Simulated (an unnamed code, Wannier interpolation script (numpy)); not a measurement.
# MnS: Hall response at cheaper and tighter settings

Aim: repeat the whole chain for MnS with tighter settings, and see what each step buys.

Program: the unnamed code. Level of theory: PBEsol with U = 4 eV on Mn, plane waves, spinors with spin–orbit coupling; Wannier interpolation. Results are calculated unless marked as measured.

## 1. Set-up

The structure is cubic, space group F-43m (No. 216). Conventional cell: a = 5.600 Å, b = 5.600 Å, c = 5.600 Å, α = 90.00°, β = 90.00°, γ = 90.00°. Nearest to Mn lie 4 S at 2.42 Å. Nearest to S lie 4 Mn at 2.42 Å. Farther neighbours and most contacts between anions are not listed.

The cell is taken from the Crystallography Open Database. 

## 2. Self-consistent run, the unnamed code

Anomalous and spin Hall currents need spin–orbit coupling here, so the states are spinors from the start. The run fixes the density and the energy scale for the windows of the Wannier step. With the coupling on, the direction of the moments lowers the symmetry and decides which components may be finite. A path through the zone is solved too, as a test for the model.

Starting order: parallel moments, majority spin along (0.00, 1.00, 0.00).

The input, input.yaml:

```yaml
crystal:
  lattice:
    - [0.0, 2.8, 2.8]
    - [2.8, 0.0, 2.8]
    - [2.8, 2.8, 0.0]
  atoms:
    - { symbol: Mn, position: [0.0, 0.0, 0.0], spin: 4.5, spin_axis: [0.0, 1.0, 0.0] }
    - { symbol: S, position: [0.25, 0.25, 0.25] }
kpoints:
  mp_grid: { grid: [5, 5, 5] }
  band_path:
    path:
      - [0.0, 0.0, 0.0]
      - [-0.5, -0.5, 0.0]
      - [-0.375, -0.375, 0.25]
      - [-0.375, 0.0, 0.375]
      - [0.0, 0.0, 0.0]
      - [0.0, 0.0, 0.5]
    npoints: 15
scf:
  occupations: { method: fermi_dirac, width: 0.05 }
  n_extra_bands: 9
  max_iter: 120
hamiltonian:
  xc: pbesol
  pseudopotentials: { kind: nc_fr }
  hubbard: { sites: [{ species: Mn, l: d, u_eff: 4.0 }] }
magnetization:
  noncollinear: true
  spin_orbit: true
basis:
  ecutwfc: 910.0
output:
  write_bands: true
  eigenvalues: true
checkpoint:
  write: ck
```

Started as:

```bash
$ dft run input.yaml --threads 2 --pin off --max-ram 5120MiB --backend cpu --events-out ev --progress --plain --runs-dir out
```

Numbers of over 12 decimals in the logs are rounded to 6 here.

Output:

```text
Warning: basis.ecutwfc = 910 eV is below the records' recommended 1306.14654 eV, and the density's cutoff is lower with it unless basis.ecutrho_ratio is high enough to keep the records' density cutoff: compare with a run at a higher cutoff
scf.n_extra_bands = 9 over 21 filled bands (N_el = 21.0): the run solves 30 bands
Engine: dft, aarch64-unknown-linux-gnu
Pseudopotentials: kind: nc_fr
[...]
k-point 0: bands = [... 17 lower, 4.6263, 7.0869, 7.1061, 7.1231, 8.2591, 9.2202, 9.9613, 9.9629, ... 5 higher]
  k-point 1: bands = [... 17 lower, 4.6083, 5.2293, 6.7301, 6.7515, 9.6290, 9.8757, 9.8933, 10.3116, ... 5 higher]
  k-point 2: bands = [... 17 lower, 4.5609, 4.5884, 6.1706, 6.1910, 9.7826, 9.9741, 9.9953, 10.2008, ... 5 higher]
  k-point 23: bands = [... 17 lower, 3.5889, 4.1095, 4.2324, 5.0071, 8.8966, 9.5696, 10.2339, 10.5349, ... 5 higher]
Occupation matrices written to <dir>
[key lines of the parts left out:]
SCF converged after 11 iterations
Magnetization: |M| = 4.9989 μB,  M = (-0.0000, +4.9989, +0.0000) μB
Free energy (F): -3259.040255 eV
Fermi energy:    7.710594 eV
```

Elapsed: 29 s, on 2 threads of Arm Neoverse V1, shared host; peak memory 0.77 GiB.

This step gave:

| Quantity | Value |
| --- | --- |
| Fermi energy | 7.711 eV |
| gap, the smaller of mesh and path | 1.136 eV |
| magnetization | 4.999 μB |

The run ends ferromagnetic, in the typed pattern.

The cutoff lies under the one recommended for these potentials, to save time; total energies need not be converged at it.

## 3. Overlaps and projections

The dense sums are done on a tight-binding model made from this coarse mesh. The frozen window covers the Fermi energy, where the model has to be best; the outer window reaches high to give the trial orbitals states to project on.

Trial orbitals: Mn 4s, Mn 3d, S 3s and S 3p (20 spinor functions). The windows are counted from 7.69 eV, midway between the highest filled and the lowest empty state of the run before: outer to 10.3 eV above it, frozen to 2.6 eV.

input.yaml, the sections that differ from step 2:

```yaml
kpoints:
  mp_grid: { grid: [5, 5, 5] }
checkpoint:
  read: ck
  post_process_only: true
output:
  wannier:
    kmesh: [4, 4, 4]
    projections:
      - { species: Mn, l: s, shell: 4 }
      - { species: Mn, l: d, shell: 3 }
      - { species: S, l: s, shell: 3 }
      - { species: S, l: p, shell: 3 }
    seedname: w
    disentanglement:
      window: [-6.47, 17.97]
      frozen_window: [-6.47, 10.26]
      conv_tol: 1.0e-07
      mix: 1.0
    minimise: true
    conv_tol: 1.0e-05
    max_iter: 1500
    write_tb: true
    ahc: { kmesh: [16, 16, 16], sigma_tolerance_s_per_cm: 50.0 }
# crystal, scf, hamiltonian, magnetization, basis: as in step 2
```

Output:

```text
[...]
davidson cushion auto → off  (block headroom 9 ≥ Hubbard manifold empty extent 5; pin scf.eigensolver.cushion to override)
Crystal: 2 atoms, lattice volume = 43.904 Å³
Basis set: ecut = 910 eV, 2733 PW (Γ)
Bands: 30, of which v1, the nominal top of the filled ones, is band 21 counted from 1 (20 counted from 0)
Symmetry: 4 space group operations + 4 with time reversal
[...]
WARN: <dir> 460 periodic images of 420 elements of H(R) lie 4.88e-4 to 1.95e-3 Å beyond their element's nearest image, near the 9.77e-4 Å window within which an element is shared among its images; whether they share it moves the interpolated H(k) by 1.4e-1 eV (Frobenius norm, root mean square over the Brillouin zone); at the model's own mesh points H(k) does not change
[key lines of the parts left out:]
Magnetization: |M| = 4.9989 μB,  M = (+0.0000, +4.9989, -0.0000) μB
Free energy (F): -3259.040255 eV
Fermi energy:    7.710594 eV
```

Elapsed: 2 min, on 2 threads; peak memory 0.82 GiB; 3.9 min of CPU time.

Numbers from this step:

| Property | Result |
| --- | --- |
| gauge-invariant spread | 21.26 Å² |
| total spread | 25.29 Å² |
| line searches of the spread | 640 |
| subspace iterations | 21 |
| mean miss of frozen states between mesh points | 0.006389 eV |

The run warns that some states missed the solver's threshold; the test on the path below shows whether that reached the model.

## 4. Berry-phase sums

The Berry curvature peaks sharply where spin–orbit coupling splits states near the Fermi energy, so the sum is repeated on finer meshes, and a temperature smooths the occupation step.

A script picks the subspace from the projections, lowers the spread by a short descent, and takes spin and orbital operators from the orthonormalised projections. Pairs of states closer than 0.02 eV are damped in the spin and orbital sums (the key broadening serves the optics alone). Meshes are rounded to multiples of the Wannier mesh, and the results are averaged over the point group, which imposes its zeros and equalities. The tops of the windows are set anew from the energies on the Wannier mesh. Vectors are given as (σ_yz, σ_zx, σ_xy). The axis is that of the majority spin, which the programs print as a positive magnetization (up less down electrons); the magnetic moment of electrons points against their spin, so papers that count along it give the other sign.

The input, berry.in:

```
seed = w
model = projections
fermi_energy = 7.69110
temperature = 300
threads = 2
moments = 0.000 4.237 0.000  0.000 0.190 -0.000
meshes = 20 20 20  44 44 44  64 64 64
reduce_mesh = true
outer_window = -6.47 16.02
frozen_window = -6.47 10.26
subspace_iterations = 15
spread_steps = 150
start = atomic
broadening = 0.2
plane = -0.5 -0.5 -0.0  1 0 0  0 1 0
plane_points = 61
tight_binding_limit = true
bands_file = bands.tsv
path = 0 0 0  -0.5 -0.5 0  -0.375 -0.375 0.25  -0.375 -0 0.375  0 0 0  0 0 0.5
check_window = 2.07
```

Started as:

```bash
$ python berry.py berry.in
```

Output:

```text
Wannier interpolation of Berry-phase quantities

 bands 36, functions 20, k-points 64 (4 4 4), neighbours 8
 states in the outer window: 22 to 27; frozen: 15 to 18
 subspace: Omega_I = 22.2169 A^2 after 15 iterations; least singular value of the projections 8.11e-12; spread descent 150 steps; share on the trial orbitals 0.9752
 total spread 28.2705 A^2
   n      centre (A)                     spread (A^2)
   1   -0.0010    0.0004   -0.0005     3.5497
   2    0.0008   -0.0001    0.0012     4.1593
   3   -0.0003   -0.0006    0.0001     0.8984
   4    0.0003    0.0006   -0.0001     0.8975
   5    0.0003    0.0005    0.0001     0.9385
   6   -0.0005   -0.0005    0.0002     0.9386
[...]
sums are averaged over 8 operations of the point group (4 with time reversal)

 bands on the path within 2.07 eV of the Fermi level: miss against the run's own, r.m.s. 41.3 meV, largest 257 meV (397 levels)
 model ready after 4 s

 anomalous Hall conductivity at the Fermi level (S/cm)
   mesh            T = 0: yz          zx          xy    |  T: yz          zx          xy       seconds   points summed
   20   20   20          0.0         0.0         0.0  |         0.0         0.0         0.0       3.3      8000
   44   44   44          0.0        -0.2         0.0  |         0.0        -0.2         0.0       5.1     12864
   64   64   64          0.0        -0.2         0.0  |         0.0        -0.2         0.0      15.0     37696
 mesh 20 20 20: spin Hall z:xy x:yz y:zx      -3.1      -3.2      -0.6; orbital    -134.0    -133.1    -132.8; Nernst   0.000   0.000   0.000
 mesh 44 44 44: spin Hall z:xy x:yz y:zx      -3.2      -3.2      -0.5; orbital    -134.3    -133.7    -133.2; Nernst   0.000   0.000   0.000
 mesh 64 64 64: spin Hall z:xy x:yz y:zx      -3.2      -3.2      -0.6; orbital    -134.3    -133.6    -133.1; Nernst   0.000   0.000   0.000
 without the off-diagonal position elements, mesh 44 44 44, at T:         0.0         0.3         0.0
 largest part removed by the averaging on the shifted mesh 20 20 20 (noise of model and mesh): ahc 0, shc 1, ohc 2

 at the Fermi level, T = 300 K: states below 13.000, density of states 0.000 /eV a cell
[...]
plasma energies xx yy zz (eV):    0.000    0.000    0.000
 spin moment of the model (muB):    0.000    4.940    0.000
 orbital moment about the atoms (muB):   0.0000   0.0044   0.0000
 spin Hall conductivity ((hbar/e) S/cm); rows current, columns field
   x         0.0        0.0        0.0
             0.0        0.0       -3.2
             0.0        3.2        0.0
   y         0.0        0.0        0.6
             0.0        0.0        0.0
            -0.6        0.0        0.0
   z         0.0       -3.2        0.0
             3.2        0.0        0.0
             0.0        0.0        0.0
 orbital (atom-centred) Hall conductivity ((hbar/e) S/cm); rows current, columns field
   x         0.0        0.0        0.0
             0.0        0.0     -133.6
             0.0      134.3        0.0
   y         0.0        0.0      133.1
             0.0        0.0        0.0
          -133.1        0.0        0.0
   z         0.0     -134.3        0.0
           133.6        0.0        0.0
             0.0        0.0        0.0
[...]
curvature map on 61 x 61 points: largest |Omega| x y z (A^2)        0.6        0.5        0.2

 done after 32 s
```

Elapsed: 33 s, on 2 threads; peak memory 0.14 GiB.

The model follows the run's bands within 2.07 eV of the Fermi energy to 41 meV r.m.s. and 257 meV at worst, inside the 50 and 400 meV that were set as limits.

On the meshes from coarse to fine the Hall conductivity along the spin axis at 300 K reads 0, 0 and 0 S/cm. The value is small.

On the meshes from coarse to fine the spin Hall component y:zx at 300 K reads -1, 0 and -1 (hbar/e) S/cm. The value is small.

T = 300 K, mesh [64, 64, 64]. The anomalous Hall conductivity, zx by shift of the Fermi energy, zero at the neutral filling:

shift of the Fermi energy (eV), anomalous Hall conductivity, zx (S/cm) and a bar from the least value:
```
    -1.50       -5.5 ################
    -1.35       24.5 #########################
    -1.20       38.5 ##############################
    -1.05       37.9 ##############################
    -0.95       30.3 ###########################
    -0.80       18.8 ########################
    -0.65      -10.6 ##############
    -0.50       -1.5 #################
    -0.35       -0.2 #################
    -0.20       -0.2 #################
    -0.05       -0.2 #################
     0.00       -0.2 #################
     0.05       -0.2 #################
     0.20       -0.2 #################
     0.35       -0.2 #################
     0.50       -0.2 #################
     0.65       -0.2 #################
     0.80       -1.7 #################
     0.95       -6.4 ###############
     1.05      -11.6 ##############
     1.20      -21.9 ##########
     1.35      -34.6 ######
     1.50      -52.8
```

T = 300 K, mesh [64, 64, 64]. The spin Hall conductivity, y:zx by shift of the Fermi energy, zero at the neutral filling:

```csv
shift of the Fermi energy (eV),"spin Hall conductivity, y:zx ((hbar/e) S/cm)"
-1.50,2.5
-1.40,-6.4
-1.30,-9.5
-1.20,-12.8
-1.10,-12.5
-1.00,-8.7
-0.90,-3.1
-0.80,-0.2
-0.65,7.4
-0.55,2.5
-0.45,-0.5
-0.35,-0.5
-0.25,-0.6
-0.15,-0.6
-0.05,-0.6
0.00,-0.6
0.05,-0.6
0.15,-0.6
0.25,-0.6
0.35,-0.6
0.45,-0.6
0.55,-0.5
0.65,-0.5
0.80,-1
0.90,-2.1
1.00,-3.9
1.10,-6.3
1.20,-9.1
1.30,-12.3
1.40,-16.3
1.50,-21.5
```

## 5. Self-consistent run, the unnamed code

The chain is run anew with the cutoff, the self-consistent mesh and the top of the frozen window raised together, so their effects aren't told apart.

Starting order: parallel moments, majority spin along (0.00, 1.00, 0.00).

input.yaml, the sections that differ from step 3:

```yaml
kpoints:
  mp_grid: { grid: [7, 7, 7] }
  band_path:
    path:
      - [0.0, 0.0, 0.0]
      - [-0.5, -0.5, 0.0]
      - [-0.375, -0.375, 0.25]
      - [-0.375, 0.0, 0.375]
      - [0.0, 0.0, 0.0]
      - [0.0, 0.0, 0.5]
    npoints: 15
basis:
  ecutwfc: 1040.0
output:
  write_bands: true
  eigenvalues: true
checkpoint:
  write: ck
# crystal, scf, hamiltonian, magnetization: as in step 3
```

Started as:

```bash
$ dft run input.yaml --threads 2 --pin off --max-ram 5120MiB --backend cpu --events-out ev --progress --plain --runs-dir out
```

Output:

```text
[...]
Crystal: 2 atoms, lattice volume = 43.904 Å³
Basis set: ecut = 1040 eV, 3383 PW (Γ)
Bands: 30, of which v1, the nominal top of the filled ones, is band 21 counted from 1 (20 counted from 0)
Symmetry: 4 space group operations + 4 with time reversal
[...]
k-points: 58 of 343 (time reversal used)
[...]
k-point 0: bands = [... 17 lower, 4.6236, 7.0752, 7.0943, 7.1111, 8.2612, 9.2198, 9.9538, 9.9554, ... 5 higher]
  k-point 1: bands = [... 17 lower, 4.6099, 5.9048, 6.8810, 6.9022, 9.2117, 9.8907, 9.9009, 9.9102, ... 5 higher]
  k-point 2: bands = [... 17 lower, 4.5711, 4.5969, 6.4523, 6.4734, 9.8647, 9.8855, 10.0406, 10.2278, ... 5 higher]
  k-point 57: bands = [... 17 lower, 3.3046, 3.8981, 4.1960, 4.8556, 8.7952, 9.5664, 10.1669, 10.5204, ... 5 higher]
Occupation matrices written to <dir>
[key lines of the parts left out:]
SCF converged after 11 iterations
Magnetization: |M| = 4.9989 μB,  M = (-0.0000, +4.9989, +0.0000) μB
Free energy (F): -3259.600041 eV
Fermi energy:    7.706326 eV
```

Wall time 66 s (2 threads); peak memory 1 GiB.

This step gave:

```
Fermi energy                      : 7.706 eV
gap, the smaller of mesh and path : 1.15 eV
magnetization                     : 4.999 μB
```

The run ends ferromagnetic, in the typed pattern.

Against the run before, the free energy moves by -280 meV an atom.

## 6. The Wannier set

The Wannier step is made anew for this run.

Trial orbitals: Mn 4s, Mn 3d, S 3s and S 3p (20 spinor functions). The windows are counted from 7.69 eV, midway between the highest filled and the lowest empty state of the run before: outer to 10.3 eV above it, frozen to 3.2 eV.

input.yaml, the sections that differ from step 5:

```yaml
kpoints:
  mp_grid: { grid: [7, 7, 7] }
checkpoint:
  read: ck
  post_process_only: true
output:
  wannier:
    kmesh: [4, 4, 4]
    projections:
      - { species: Mn, l: s, shell: 4 }
      - { species: Mn, l: d, shell: 3 }
      - { species: S, l: s, shell: 3 }
      - { species: S, l: p, shell: 3 }
    seedname: w
    disentanglement:
      window: [-6.47, 17.98]
      frozen_window: [-6.47, 10.89]
      conv_tol: 1.0e-07
      mix: 1.0
    minimise: true
    conv_tol: 1.0e-05
    max_iter: 1500
    write_tb: true
    ahc: { kmesh: [16, 16, 16], sigma_tolerance_s_per_cm: 50.0 }
# crystal, scf, hamiltonian, magnetization, basis: as in step 5
```

Output:

```text
[...]
Crystal: 2 atoms, lattice volume = 43.904 Å³
Basis set: ecut = 1040 eV, 3383 PW (Γ)
Bands: 30, of which v1, the nominal top of the filled ones, is band 21 counted from 1 (20 counted from 0)
Symmetry: 4 space group operations + 4 with time reversal
[...]
k-points: 58 of 343 (time reversal used)
Projection manifold: j_resolved (fully-relativistic pseudo-atomic orbitals)
[...]
--- Band table (eV; the first three rows and the last of 58) ---
  k-point 0: bands = [... 17 lower, 4.6236, 7.0752, 7.0943, 7.1111, 8.2612, 9.2198, 9.9538, 9.9554, ... 5 higher]
  k-point 1: bands = [... 17 lower, 4.6099, 5.9048, 6.8810, 6.9022, 9.2117, 9.8907, 9.9009, 9.9102, ... 5 higher]
  k-point 2: bands = [... 17 lower, 4.5711, 4.5969, 6.4523, 6.4734, 9.8647, 9.8855, 10.0406, 10.2278, ... 5 higher]
  k-point 57: bands = [... 17 lower, 3.3046, 3.8981, 4.1960, 4.8556, 8.7952, 9.5664, 10.1669, 10.5204, ... 5 higher]
[...]
[key lines of the parts left out:]
Magnetization: |M| = 4.9989 μB,  M = (+0.0000, +4.9989, +0.0000) μB
Free energy (F): -3259.600041 eV
Fermi energy:    7.706326 eV
```

Wall time 2.8 min (2 threads); peak memory 0.92 GiB.

This step gave:

| Quantity | Value |
| --- | --- |
| gauge-invariant spread | 22.15 Å² |
| total spread | 26.92 Å² |
| line searches of the spread | 509 |
| subspace iterations | 53 |
| mean miss of frozen states between mesh points | 0.01098 eV |

The run warns that some states missed the solver's threshold; the test on the path below shows whether that reached the model.

(Part 1 of 2 ends here.)

[Logs and program files are shortened in this print: banners, set-up blocks, solver, clock and traceback lines can be left out without a mark of their own.]

[Logs are printed without paths, hosts, clocks, repeated set-up lines and the standing remarks that a program may print on its own settings, such as how far it seeks lower states.]

[Hosts, paths, dates, database ids (printed as entryN), source tags and the programs' standing remarks are cut or masked in the printed files.]

[Where a cell is said to come from a database of computed structures, the database is the Materials Project.]

[Lattice constants of own cells that a recipe calls measured were typed without a cited source.]
